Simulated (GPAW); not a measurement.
Records of electronic-structure calculations.

```cif
data_gap
_symmetry_space_group_name_H-M 'F-43m'
_symmetry_Int_Tables_number 216
_cell_length_a 5.4505
_cell_length_b 5.4505
_cell_length_c 5.4505
_cell_angle_alpha 90.000
_cell_angle_beta 90.000
_cell_angle_gamma 90.000
_cell_volume 161.92
loop_
_atom_site_label
_atom_site_type_symbol
_atom_site_symmetry_multiplicity
_atom_site_Wyckoff_symbol
_atom_site_fract_x
_atom_site_fract_y
_atom_site_fract_z
_atom_site_occupancy
Ga1 Ga 4 a 0.00000 0.00000 0.00000 1
P1 P 4 c 0.25000 0.25000 0.25000 1
_calc_subject 'Optical response of GaP'
_calc_method 'DFT, PBE, plane-wave PAW (GPAW data sets), scalar-relativistic, RPA, optical limit'
_calc_program 'GPAW 26.7.0'
_calc_settings 'response mesh 11×11×11, line width 0.15 eV, local field cutoff 50 eV, cutoff 500 eV, RPA kernel'
_calc_cost '1 run, 4 s in all on 1 thread of Arm Neoverse V1, shared host (the runs of this entry)'
_calc_notes 'Excitons and phonon-assisted transitions are missing; PBE gaps are as a rule too small, which pulls the onset down and ε∞ up. Distinct maxima of Im ε, read by a parabola through the highest points, lie at 2.87 eV (11), 4.47 eV (26) and 5.32 eV (17).'
_calc_electronic_dielectric_constant_eps_infinity_mean_over_x_y_and_z_by_symmetry_where_fewer_were_run_rpa '9.72'
_calc_main_peak_of_im_epsilon_first_axis '4.47 eV'
```

[Machine, clock and banner lines and Python warnings are left out of the logs.]

[Logs are printed without paths, hosts, clocks, repeated set-up lines and the standing remarks that a program may print on its own settings, such as how far it seeks lower states.]

[Hosts, paths, dates, database ids (printed as entryN), source tags and the programs' standing remarks are cut or masked in the printed files.]
